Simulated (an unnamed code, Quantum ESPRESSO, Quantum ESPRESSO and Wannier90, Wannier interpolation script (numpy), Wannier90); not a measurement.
**InTe: spin Hall conductivity from Wannier functions**

Wanted: a Wannier model of InTe with spin–orbit coupling and its spin Hall conductivity.

Method: PBE, plane waves, spinors with spin–orbit coupling; Wannier interpolation, in Quantum ESPRESSO and Wannier90.

**1. The starting structure**

Symmetry: Fm-3m, No. 225, cubic system. The conventional cell has a = 6.160 Å, b = 6.160 Å, c = 6.160 Å, α = 90.00°, β = 90.00°, γ = 90.00°. Nearest to In lie 6 Te at 3.08 Å. Nearest to Te lie 6 In at 3.08 Å. Farther neighbours and most contacts between anions are not listed.

The cell is taken from the Crystallography Open Database. 

**2. SCF on spinors**

A spin Hall current needs spin–orbit coupling here, so the states are spinors from the start. The run fixes the density and the energy scale for the windows of the Wannier step.

The input, scf.in:

```
&control
  calculation = 'scf', prefix = 'w', outdir = './tmp', pseudo_dir = './pseudo'
/
&system
  ibrav = 0, nat = 2, ntyp = 2
  ecutwfc = 54
  occupations = 'smearing', smearing = 'fd', degauss = 0.003675
  nbnd = 39
  noncolin = .true., lspinorb = .true.
/
&electrons
  conv_thr = 1e-09, mixing_beta = 0.4, mixing_mode = 'local-TF', electron_maxstep = 100
/
CELL_PARAMETERS angstrom
 0.00000000 3.08000000 3.08000000
 3.08000000 0.00000000 3.08000000
 3.08000000 3.08000000 0.00000000
ATOMIC_SPECIES
 In 1.0 In.upf
 Te 1.0 Te.upf
ATOMIC_POSITIONS crystal
 In 0.00000000 0.00000000 0.00000000
 Te 0.50000000 0.50000000 0.50000000
K_POINTS automatic
 6 6 6 0 0 0
```

Command:

```console
$ OMP_NUM_THREADS=1 mpirun -n 4 pw.x -nk 4 -in scf.in > scf.out
```

What it wrote:

```text
[excerpt: banner, timings and solver notes left out]
Program PWSCF v.7.5 starts
     bravais-lattice index     =            0
     lattice parameter (alat)  =       8.2312  a.u.
     unit-cell volume          =     394.3472 (a.u.)^3
     number of atoms/cell      =            2
     number of atomic types    =            2
     number of electrons       =        29.00
     number of Kohn-Sham states=           39
     kinetic-energy cutoff     =      54.0000  Ry
     charge density cutoff     =     216.0000  Ry
     scf convergence threshold =      1.0E-09
     mixing beta               =       0.4000
     number of iterations used =            8  local-TF  mixing
     Exchange-correlation= PBE
                           (   1   4   3   4   0   0   0)
     Non magnetic calculation with spin-orbit
     celldm(1)=   8.231227  celldm(2)=   0.000000  celldm(3)=   0.000000
     celldm(4)=   0.000000  celldm(5)=   0.000000  celldm(6)=   0.000000
     crystal axes: (cart. coord. in units of alat)
               a(1) = (   0.000000   0.707107   0.707107 )
               a(2) = (   0.707107   0.000000   0.707107 )
               a(3) = (   0.707107   0.707107   0.000000 )
     reciprocal axes: (cart. coord. in units 2 pi/alat)
               b(1) = ( -0.707107  0.707107  0.707107 )
               b(2) = (  0.707107 -0.707107  0.707107 )
               b(3) = (  0.707107  0.707107 -0.707107 )
     PseudoPot. # 1 for In read from file:
     ./pseudo/In.upf
     Pseudo is Norm-conserving + core correction, Zval = 13.0
     Generated using ONCVPSP code by D. R. Hamann
     PseudoPot. # 2 for Te read from file:
     ./pseudo/Te.upf
     Pseudo is Norm-conserving + core correction, Zval = 16.0
     Generated using ONCVPSP code by D. R. Hamann
     atomic species   valence    mass     pseudopotential
     In               13.00     1.00000     In( 1.00)
     Te               16.00     1.00000     Te( 1.00)
     48 Sym. Ops., with inversion, found
   Cartesian axes
     site n.     atom                  positions (alat units)
         1        In     tau(   1) = (   0.0000000   0.0000000   0.0000000  )
         2        Te     tau(   2) = (   0.7071068   0.7071068   0.7071068  )
     number of k points=    16  Fermi-Dirac smearing, width (Ry)=  0.0037
                       cart. coord. in units 2pi/alat
        k(    1) = (   0.0000000   0.0000000   0.0000000), wk =   0.0046296
        k(    2) = (   0.1178511   0.1178511  -0.1178511), wk =   0.0370370
[... cut ...]
   -26.2776 -26.2776  -5.0792  -5.0792  -5.0150  -5.0150  -4.2705  -4.2705
    -4.1725  -4.1725  -4.1261  -4.1261  -0.6243  -0.6243   4.9082   4.9082
     6.2069   6.2069   6.6852   6.6852   7.1492   7.1492  12.9847  12.9847
    16.7716  16.7716  17.4774  17.4774  18.3029  18.3029  20.8332
          k =-0.2357-0.4714 0.7071 (  2644 PWs)   bands (ev):
   -27.7461 -27.7461 -27.7413 -27.7413 -26.2866 -26.2866 -26.2802 -26.2802
   -26.2768 -26.2768  -5.0475  -5.0475  -5.0201  -5.0201  -4.2292  -4.2292
    -4.1757  -4.1757  -4.1414  -4.1414  -1.1136  -1.1136   4.3099   4.3099
     6.5882   6.5882   7.4517   7.4517   9.9373   9.9373  13.1295  13.1295
    14.5155  14.5155  15.2352  15.2352  16.9375  16.9375  19.7519
          k =-0.1179-0.3536 0.5893 (  2638 PWs)   bands (ev):
   -27.7444 -27.7444 -27.7389 -27.7389 -26.2845 -26.2845 -26.2785 -26.2785
   -26.2746 -26.2746  -5.0515  -5.0515  -5.0206  -5.0206  -4.2363  -4.2363
    -4.1768  -4.1768  -4.1397  -4.1397  -0.8049  -0.8049   4.0253   4.0253
     6.2469   6.2469   6.8133   6.8133  10.4921  10.4921  12.4722  12.4722
    15.3313  15.3313  15.8441  15.8441  17.5115  17.5116  17.6547
          k =-0.7071 0.2357 0.0000 (  2636 PWs)   bands (ev):
   -27.7423 -27.7423 -27.7392 -27.7392 -26.2840 -26.2840 -26.2786 -26.2786
   -26.2723 -26.2723  -5.0649  -5.0649  -5.0180  -5.0180  -4.2546  -4.2546
    -4.1746  -4.1746  -4.1335  -4.1335  -0.6362  -0.6362   4.8838   4.8838
     5.3131   5.3131   6.2716   6.2716   9.4501   9.4501  14.0181  14.0181
    14.2920  14.2920  16.8670  16.8670  17.7196  17.7196  19.3660
     the Fermi energy is    10.0520 ev
!    total energy              =    -342.42348560 Ry
     estimated scf accuracy    <          1.4E-10 Ry
     smearing contrib. (-TS)   =      -0.00136046 Ry
     internal energy E=F+TS    =    -342.42212515 Ry
     The total energy is F=E-TS. E is the sum of the following terms:
     one-electron contribution =    -127.15661572 Ry
     hartree contribution      =      80.34319379 Ry
     xc contribution           =     -89.27295068 Ry
     ewald contribution        =    -206.33575254 Ry
     convergence has been achieved in  10 iterations
     XML data file, charge density, pseudopotentials, collected wavefunctions
     Called by init_run:
     Called by electrons:
     Called by c_bands:
     Called by *egterg:
     Called by h_psi:
                                        0.00s GPU  (     204 calls)
     General routines
     Parallel routines
=------------------------------------------------------------------------------=
   JOB DONE.
=------------------------------------------------------------------------------=
=------------------------------------------------------------------------------=
   JOB DONE.
=------------------------------------------------------------------------------=
```

Elapsed: 14 s, on 4 MPI ranks of Intel Xeon Platinum 8488C (Sapphire Rapids), shared host.

Numbers from this step:

- Fermi energy: 10.05 eV

The run, held to time reversal, converged; its Fermi energy lies at 10.05 eV on this program's zero.

**3. States along a path**

A path that lies mostly off the mesh serves as the test of the interpolation.

The input, bands.in:

```
&control
  calculation = 'bands', prefix = 'w', outdir = './tmp', pseudo_dir = './pseudo', verbosity = 'low'
/
&system
  ibrav = 0, nat = 2, ntyp = 2
  ecutwfc = 54
  occupations = 'smearing', smearing = 'fd', degauss = 0.003675
  nbnd = 39
  noncolin = .true., lspinorb = .true.
/
&electrons
  conv_thr = 1e-09, mixing_beta = 0.4, mixing_mode = 'local-TF', electron_maxstep = 100, diago_full_acc = .true.
/
CELL_PARAMETERS angstrom
 0.00000000 3.08000000 3.08000000
 3.08000000 0.00000000 3.08000000
 3.08000000 3.08000000 0.00000000
ATOMIC_SPECIES
 In 1.0 In.upf
 Te 1.0 Te.upf
ATOMIC_POSITIONS crystal
 In 0.00000000 0.00000000 0.00000000
 Te 0.50000000 0.50000000 0.50000000
K_POINTS crystal_b
6
 0.00000000 0.00000000 0.00000000 10
 0.50000000 0.00000000 0.50000000 10
 0.62500000 0.25000000 0.62500000 10
 0.37500000 0.37500000 0.75000000 10
 0.00000000 0.00000000 0.00000000 10
 0.50000000 0.50000000 0.50000000 10
```

Command:

```console
$ OMP_NUM_THREADS=1 mpirun -n 4 pw.x -nk 4 -in bands.in > bands.out
```

What it wrote:

```text
[excerpt: banner, timings and solver notes left out]
[banner, memory and clock lines left out]
     bravais-lattice index     =            0
     lattice parameter (alat)  =       8.2312  a.u.
     unit-cell volume          =     394.3472 (a.u.)^3
     number of atoms/cell      =            2
     number of atomic types    =            2
     number of electrons       =        29.00
     number of Kohn-Sham states=           39
     kinetic-energy cutoff     =      54.0000  Ry
     charge density cutoff     =     216.0000  Ry
     Exchange-correlation= PBE
[...]
12.3591  12.3591  12.4215  12.4215  18.5810  18.5810  19.5996
          k = 0.3536 0.3536 0.3536 (  2638 PWs)   bands (ev):
   -27.7431 -27.7431 -27.7391 -27.7391 -26.2821 -26.2821 -26.2773 -26.2773
   -26.2767 -26.2767  -5.0330  -5.0330  -5.0166  -5.0166  -4.2045  -4.2045
    -4.1650  -4.1650  -4.1457  -4.1457  -1.2445  -1.2445   3.2048   3.2048
     8.4969   8.4969   9.0861   9.0861  11.3158  11.3158  12.0562  12.0562
    12.3029  12.3029  12.3632  12.3632  18.9464  18.9464  20.0271
     XML data file, pseudopotentials, collected wavefunctions
                                        0.00s GPU  (     818 calls)
                                        0.00s GPU  (     818 calls)
```

Elapsed: 34 s, on 4 MPI ranks.

**4. Non-self-consistent run**

This interface needs every point of a uniform mesh, without symmetry, and many empty states for the outer window.

The input, nscf.in:

```
&control
  calculation = 'nscf', prefix = 'w', outdir = './tmp', pseudo_dir = './pseudo', verbosity = 'low'
/
&system
  ibrav = 0, nat = 2, ntyp = 2
  ecutwfc = 54
  occupations = 'smearing', smearing = 'fd', degauss = 0.003675
  nbnd = 46
  noncolin = .true., lspinorb = .true.
  nosym = .true., noinv = .true.
/
&electrons
  conv_thr = 1e-09, mixing_beta = 0.4, mixing_mode = 'local-TF', electron_maxstep = 100, diago_full_acc = .true.
/
CELL_PARAMETERS angstrom
 0.00000000 3.08000000 3.08000000
 3.08000000 0.00000000 3.08000000
 3.08000000 3.08000000 0.00000000
ATOMIC_SPECIES
 In 1.0 In.upf
 Te 1.0 Te.upf
ATOMIC_POSITIONS crystal
 In 0.00000000 0.00000000 0.00000000
 Te 0.50000000 0.50000000 0.50000000
K_POINTS crystal
64
 0.0000000000 0.0000000000 0.0000000000 0.01562500
 0.0000000000 0.0000000000 0.2500000000 0.01562500
 0.0000000000 0.0000000000 0.5000000000 0.01562500
 ... (the rest of the uniform mesh)
```

Command:

```console
$ OMP_NUM_THREADS=1 mpirun -n 4 pw.x -nk 4 -in nscf.in > nscf.out
```

What it wrote:

```text
[excerpt: banner, timings and solver notes left out]
[banner, memory and clock lines left out]
     bravais-lattice index     =            0
     lattice parameter (alat)  =       8.2312  a.u.
     unit-cell volume          =     394.3472 (a.u.)^3
     number of atoms/cell      =            2
     number of atomic types    =            2
     number of electrons       =        29.00
     number of Kohn-Sham states=           46
     kinetic-energy cutoff     =      54.0000  Ry
     charge density cutoff     =     216.0000  Ry
[...]
-26.2791 -26.2791  -5.0292  -5.0292  -5.0194  -5.0194  -4.1908  -4.1908
    -4.1696  -4.1696  -4.1547  -4.1547  -1.9338  -1.9338   4.9591   4.9591
     8.3292   8.3292   8.9301   8.9301  10.8229  10.8229  13.1012  13.1012
    13.5346  13.5346  13.5537  13.5537  16.2997  16.2997  17.1317  17.1317
    17.1318  17.1318  21.2803  21.2803  21.6600  21.6600
     the Fermi energy is     9.5550 ev
     (compare with:    10.0520 eV, computed in scf)
     XML data file, pseudopotentials, collected wavefunctions
                                        0.00s GPU  (     959 calls)
                                        0.00s GPU  (     959 calls)
```

Elapsed: 56 s, on 4 MPI ranks.

**5. The interface to Wannier90**

Overlaps between neighbouring points give spreads and the position operator; the spin matrices serve the spin current.

The input, pw2wan.in:

```
&inputpp
  outdir = './tmp', prefix = 'w', seedname = 'w'
  write_mmn = .true., write_amn = .true., write_spn = .true., spn_formatted = .true.
/
```

Command:

```console
$ OMP_NUM_THREADS=1 mpirun -n 4 pw2wannier90.x -in pw2wan.in > pw2wannier90.out
```

What it wrote:

```text
[excerpt: banner, timings and solver notes left out]
[banner, memory and clock lines left out]
     Reading nscf_save data
     ./tmp/w.save/
     IMPORTANT: XC functional enforced from input :
     Exchange-correlation= PBE
                           (   1   4   3   4   0   0   0)
     Any further DFT definition will be discarded
     Please, verify this is what you really want
     Reading collected, re-writing distributed wavefunctions
      Spin CASE ( non-collinear )
  Wannier mode is: standalone
  -----------------
  *** Reading nnkp
  -----------------
[...]
0.000000    0.000000    0.000000  1  1  1    1.000000
[... cut ...]
  *** Compute  A projections
  Number of local k points =       64
  AMN calculated
  ---------------
  *** Compute  M
  ---------------
  Number of local k points =       64
  MMN calculated
  ------------------
  *** Compute  Spin
  ------------------
  Number of local k points =       64
  SPIN calculated
  *** Orbital terms are not computed
  *** SHC terms are not computed
  ----------------
  *** Write bands
  ----------------
  *** Plot info is not printed
  *** Parity info is not printed
  ------------
  *** Stop pp
  ------------
     Internal routines:
     Internal routines:
```

The job ended after 8.3 s (4 MPI ranks; 32 s of CPU time).

**6. Subspace and localisation**

Wannier90 first disentangles the subspace, then fixes the gauge.

The input, w.win:

```
num_wann = 16
num_bands = 26
exclude_bands = 1-20
dis_win_max = 18.28
dis_froz_max = 12.26
dis_num_iter = 200
dis_conv_tol = 1e-7
dis_mix_ratio = 0.8
num_iter = 200
conv_tol = 1e-6
conv_window = 4
num_print_cycles = 50
guiding_centres = true
spinors = true
spn_formatted = true
write_u_matrices = true
begin projections
f=0.000000,0.000000,0.000000:s;p
f=0.500000,0.500000,0.500000:s;p
end projections
begin unit_cell_cart
ang
 0.00000000 3.08000000 3.08000000
 3.08000000 0.00000000 3.08000000
 3.08000000 3.08000000 0.00000000
end unit_cell_cart
begin atoms_frac
In 0.00000000 0.00000000 0.00000000
Te 0.50000000 0.50000000 0.50000000
end atoms_frac
mp_grid = 4 4 4
begin kpoints
 0.0000000000 0.0000000000 0.0000000000
 0.0000000000 0.0000000000 0.2500000000
 0.0000000000 0.0000000000 0.5000000000
 ... (the rest of the uniform mesh)
end kpoints
```

Command:

```console
$ OMP_NUM_THREADS=1 mpirun -n 4 wannier90.x w > wannier90.out
```

What it wrote:

```text
[excerpt: banners, tables of k-points and intermediate centres left out]
                                    SYSTEM
                                    ------
                              Lattice Vectors (Ang)
                    a_1     0.000000   3.080000   3.080000
                    a_2     3.080000   0.000000   3.080000
                    a_3     3.080000   3.080000   0.000000
                   Unit Cell Volume:      58.43622  (Ang^3)
                        Reciprocal-Space Vectors (Ang^-1)
                    b_1    -1.019998   1.019998   1.019998
                    b_2     1.019998  -1.019998   1.019998
                    b_3     1.019998   1.019998  -1.019998
 *----------------------------------------------------------------------------*
 |   Site       Fractional Coordinate          Cartesian Coordinate (Ang)     |
 +----------------------------------------------------------------------------+
 | in   1   0.00000   0.00000   0.00000   |    0.00000   0.00000   0.00000    |
 | te   1   0.50000   0.50000   0.50000   |    3.08000   3.08000   3.08000    |
 *----------------------------------------------------------------------------*
                                ------------
                                K-POINT GRID
                                ------------
             Grid size =  4 x  4 x  4      Total points =   64
 *---------------------------------- MAIN ------------------------------------*
 |  Number of Wannier Functions               :                16             |
 |  Number of Objective Wannier Functions     :                16             |
 |  Number of input Bloch states              :                26             |
[... cut ...]
 +---------------------------------------------------------------------+<-- DIS
 |  Iter     Omega_I(i-1)      Omega_I(i)      Delta (frac.)    Time   |<-- DIS
 +---------------------------------------------------------------------+<-- DIS
[... further iterations ...]
             <<<      Delta < 1.000E-07  over  3 iterations     >>>
             <<< Disentanglement convergence criteria satisfied >>>
        Final Omega_I    32.69640853 (Ang^2)
 +----------------------------------------------------------------------------+
 Writing checkpoint file w.chk... done
 *------------------------------- WANNIERISE ---------------------------------*
[... further iterations ...]
 Initial State
[... further iterations ...]
     100    -0.262E-04     0.0787236579       49.1170432247  <-- CONV
     150    -0.246E-05     0.0552143153       49.1157231456  <-- CONV
     200    -0.148E-02     0.1233309728       49.1368110377  <-- CONV
 Final State
  WF centre and spread    1  ( -0.008143,  0.000983, -0.004911 )     1.90121917
  WF centre and spread    2  ( -0.001058,  0.000098, -0.002437 )     1.90295123
  WF centre and spread    3  (  0.001168,  0.002881,  0.005269 )     4.44907824
  WF centre and spread    4  ( -0.001999, -0.000590,  0.002805 )     4.43043879
  WF centre and spread    5  (  0.011876, -0.002629, -0.002452 )     4.24152132
  WF centre and spread    6  (  0.001337, -0.001356,  0.002844 )     4.41698899
  WF centre and spread    7  ( -0.002206, -0.001103,  0.005733 )     4.44576639
  WF centre and spread    8  ( -0.001437, -0.000156,  0.004078 )     4.44964471
  WF centre and spread    9  (  3.080863,  3.079812,  3.080136 )     1.51251241
  WF centre and spread   10  (  3.078970,  3.080160,  3.080431 )     1.51163904
  WF centre and spread   11  (  3.080142,  3.079994,  3.079827 )     2.59821173
  WF centre and spread   12  (  3.079474,  3.079118,  3.079524 )     2.61576632
  WF centre and spread   13  (  3.080008,  3.076987,  3.078178 )     2.81893670
  WF centre and spread   14  (  3.081122,  3.080300,  3.080971 )     2.63386321
  WF centre and spread   15  (  3.079648,  3.080198,  3.079786 )     2.60644098
  WF centre and spread   16  (  3.080093,  3.079823,  3.080313 )     2.60183181
  Sum of centres and spreads ( 24.639857, 24.634520, 24.650093 )    49.13681104
         Spreads (Ang^2)       Omega I      =    32.696408533
        ================       Omega D      =     0.010007013
                               Omega OD     =    16.430395492
    Final Spread (Ang^2)       Omega Total  =    49.136811038
 Writing checkpoint file w.chk... done
 *---------------------------------------------------------------------------*
 |                               PLOTTING                                    |
 *---------------------------------------------------------------------------*
 All done: wannier90 exiting
```

Read from the output:

- gauge-invariant spread: 32.70 Å²
- diagonal spread: 0.01001 Å²
- off-diagonal spread: 16.43 Å²
- total spread: 49.14 Å²

[end of part 1 of 3]

[Logs and program files are shortened in this print: banners, set-up blocks, solver, clock and traceback lines can be left out without a mark of their own.]

[Logs are printed without paths, hosts, clocks, repeated set-up lines and the standing remarks that a program may print on its own settings, such as how far it seeks lower states.]

[Hosts, paths, dates, database ids (printed as entryN), source tags and the programs' standing remarks are cut or masked in the printed files.]

[Where a cell is said to come from a database of computed structures, the database is the Materials Project.]

[Lattice constants of own cells that a recipe calls measured were typed without a cited source.]
